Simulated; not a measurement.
# Sn_Ga (0) in a 54-atom cell of GaP (F-43m), part 2 of 2

Wanted: the geometry of Sn_Ga at charge 0 in GaP (F-43m), and the states that it brings. We take a cell of 54 host atoms with 1 Ga taken out and 1 Sn put in.

Plane-wave PAW DFT, r2SCAN and HSE06; relaxation and single points of a defect supercell.

So far. Step 3 (Single point on the relaxed structure): Under r2SCAN at the first k-point of a 2×2×2 shifted mesh, the highest filled state is spin up, spread over 16 of 54 atoms, and the lowest empty one, 0.14 eV above it, is spin down, spread over 22 of 54 atoms.

### Step 3. Single point on the relaxed structure (continued)

Level of this step: plane-wave PAW DFT, r2SCAN; single point of a supercell; PAW set soft_1.

Isotropic hyperfine couplings from the contact spin densities (Fermi contact term with core polarisation, no dipolar part), the largest:

```tsv
atom	isotope	distance from the centre (Å)	contact spin density (e/Å³)	A (MHz)
Sn47	119Sn	0.05	13.5	-3365.4
P24	31P	2.52	0.700	187.8
P28	31P	2.52	0.699	187.7
P40	31P	2.52	0.698	187.3
P32	31P	5.94	0.336	90.3
P2	31P	5.94	0.336	90.2
P16	31P	5.94	0.335	89.9
Ga9	69Ga	3.90	0.492	78.4
Ga5	69Ga	3.90	0.491	78.2
Ga51	69Ga	3.90	0.491	78.2
```

### Step 4. Single point on the relaxed structure, HSE06

Exact exchange opens the gap and lessens the self-interaction that spreads bound carriers; this run is a single point, since a relaxation would cost many times more. This run also reports how far each state near the gap is spread, and the spin density at the nuclei.

Contents of q0_M1.hybm/input.yaml:

```yaml
crystal:
  checkpoint: "../q0_M1.relax.run"
  host: checkpoint
basis:
  ecutwfc: 420
  xc_grid: 2
hamiltonian:
  xc: hse06
  pseudopotentials: { kind: paw, paw: { folder: soft_1 } }
kpoints:
  mp_grid: { grid: [2, 2, 2], shift: [0.5, 0.5, 0.5] }
magnetization:
  spin_polarized: true
  initial_magnetization: 1
  spin_locking: { lock_magnetization: hard }
scf:
  occupations: { method: fixed }
  max_iter: 100
output:
  forces: true
  charged_corrections:
    epsilon: 10.68
    static_epsilon: 12.72
    defect_position: [0.666667, 0.333333, 0.666667]
  eigenvalues: true
  eigenstates: { localisation: true }
  efg: {}
checkpoint:
  write: "../q0_M1.hybm.run"
  compress: false
  write_wavefunctions: false
  write_every: 100000
```

Run with:

```
dft run input.yaml --threads 32 --pin off --max-ram 84787MiB --backend cuda --events-out ev --progress --plain --runs-dir out --max-vram 78GiB
```

Numbers of over 12 decimals in the logs are rounded to 6 here.

The log of the run:

```text
[...]
davidson cushion auto → on  (no smearing: the cushion is to keep the highest requested band from converging to the state above it; pin scf.eigensolver.cushion to override)
[...]
Crystal: 54 atoms, lattice volume = 1093.658 Å³
Basis set: ecut = 420 eV, 21331 PW (Γ), exchange–correlation on 160×160×160 points (8 copies of the dense FFT grid, shifted against one another)
Bands: 298, of which v1, the nominal top of the filled ones, is band 244 counted from 1 (243 counted from 0)
Symmetry: 1 space group operations
[...]
k-points: 4 of 8 (time reversal used)
[...]
Starting moments: Σ|m| = 1 μB on 54 of 54 sites
[...]
SCF iter   2: F=—  HF=-124807.489353 eV  |Δ(HF+E_count)|=    5.27e0  Δρ=1.55e-2 (↑1.47e-2 ↓1.55e-2)  dr2=6.96e0  dr2_m=1.17e-2  M=1.000 μB ∫|m|=1.002 μB  Hψ=5423
[...]
hybrid SCF converged: 2 outer / 16 inner (+14 warm-up), last move |dexx| = 3.10e-5 eV, tail = 6.80e-7 eV
Magnetization: 1.0000 μB (244.0000 up, 243.0000 down)
Absolute magnetization: 1.0719 μB (∫|ρ↑−ρ↓|, with the PAW one-centre terms)
[...]
Per-site moments (μB) at R_I (Å): [(0.00245553, 0.972133), (0.00454114, 0.965259), (0.0022962, 0.972148), [... 6 left out ...]
Free energy (F): -124839.157302 eV
Frozen-core exchange: fock
[...]
Internal energy: -124839.157302 eV  (E = F + TS)
E sigma→0 (E₀):  -124839.157302 eV
Fermi energy:    9.017468 (↑ 9.017468, ↓ 6.607405) eV
[...]
--- Forces (eV/Å), atoms counted from 1 ---
  atom   1  Ga    -0.00388619    -0.00198453    -0.00146106
  atom   2  P      0.00442919     0.00608400     0.00240161
  [... 4 atoms left out ...]
  [... 48 more lines of this table ...]
  max |Σ_I F_I| component: 2.10e-4 eV/Å
[...]
--- Band table (eV; the first three rows and the last of 8) ---
[...]
```

Wall time 47 s (1 × NVIDIA GB200 with 32 threads of Arm Neoverse V2, shared host); peak memory 5.2 GiB; 5.4 min of CPU time.

Under HSE06 at a 2×2×2 shifted mesh the largest force component on this structure is 0.08 eV/Å.

Under HSE06 at the first k-point of a 2×2×2 shifted mesh, the highest filled state is spin up, spread over 16 of 54 atoms, and the lowest empty one, 0.26 eV above it, is spin down, spread over 22 of 54 atoms.

The largest moments in the atoms' spheres: Sn47 0.04, P24 0.02, P28 0.02, P40 0.02, P22 0.01, Ga9 0.01 μB.

Isotropic hyperfine couplings from the contact spin densities (Fermi contact term with core polarisation, no dipolar part), the largest:

```tsv
atom	isotope	distance from the centre (Å)	contact spin density (e/Å³)	A (MHz)
Sn47	119Sn	0.05	13.5	-3353.4
P24	31P	2.52	0.721	193.4
P28	31P	2.52	0.720	193.2
P40	31P	2.52	0.719	192.9
P32	31P	5.94	0.350	93.9
```

From the caveats of place-levels on the HSE06 run of this state at a 2×2×2 shifted mesh, each cut to its opening words:

- charge 0 (1 μB): flagged: stability check not made

### Step 5. What came out

```
charge                                                                 : 0
total moment                                                           : 1.00 μB, locked in the input
energy gained in the first finished relaxation of this state as set up : 1.69 eV, from the randomly displaced start
largest displacement from the ideal sites (r2SCAN)                     : 0.16 Å
neighbours of Sn47 (r2SCAN)                                            : P 2.50, P 2.50, P 2.50, P 2.51, Ga 3.85, Ga 3.85, Ga 3.85, Ga 3.90, Ga 3.90, Ga 3.90, Ga 3.90, Ga 3.90, Ga 3.90 Å
move of Sn47 off its site                                              : 0.05 Å
highest filled state at the first k-point (r2SCAN, 2×2×2 shifted mesh) : spin up, spread over 16 of 54 atoms
lowest empty state at the first k-point (r2SCAN, 2×2×2 shifted mesh)   : 0.14 eV above it, spin down, spread over 22 of 54 atoms
largest moment in an atom's sphere (r2SCAN, 2×2×2 shifted mesh)        : 0.04 μB on Sn47, 0.1 Å from the centre
largest contact hyperfine coupling (r2SCAN, 2×2×2 shifted mesh)        : -3365 MHz (119Sn, Sn47)
highest filled state at the first k-point (HSE06, 2×2×2 shifted mesh)  : spin up, spread over 16 of 54 atoms
lowest empty state at the first k-point (HSE06, 2×2×2 shifted mesh)    : 0.26 eV above it, spin down, spread over 22 of 54 atoms
largest moment in an atom's sphere (HSE06, 2×2×2 shifted mesh)         : 0.04 μB on Sn47, 0.1 Å from the centre
largest contact hyperfine coupling (HSE06, 2×2×2 shifted mesh)         : -3353 MHz (119Sn, Sn47)
```

What this shows: At charge 0 the cell relaxes by 1.69 eV from its start (a figure that depends in part on that start) in its first finished relaxation; after the last one (r2SCAN) atoms stand up to 0.16 Å from the ideal sites; at the first k-point (r2SCAN, 2×2×2 shifted mesh) the highest filled state is spread over 16 of 54 atoms and the lowest empty one lies 0.14 eV above it. place-levels (HSE06) holds charge 0 at 1 μB, and puts (+1/0) at 2.16 eV and (0/−1) at 2.38 eV (with band filling) above the valence top, with a gap of 2.29 eV. The energy fell by 1.690 eV from the randomly displaced start; against the sites as typed, P24 ends farthest off, by 0.16 Å, once the mean shift is taken out. Keep in mind (r2SCAN results): r2SCAN makes the gap too small and tends to spread out bound carriers; spin–orbit coupling, which can matter with heavy atoms, is left out.

[Logs are printed without paths, hosts, clocks, repeated set-up lines and the standing remarks that a program may print on its own settings, such as how far it seeks lower states.]

[Hosts, paths, dates, database ids (printed as entryN), source tags and the programs' standing remarks are cut or masked in the printed files.]

[A defect's name tells the site on which it was built; relaxed atoms can leave that site.]

[For some hosts the program warned that the k-mesh of the response run may be too coarse for force constants and the static dielectric constant; such warnings are not shown here.]
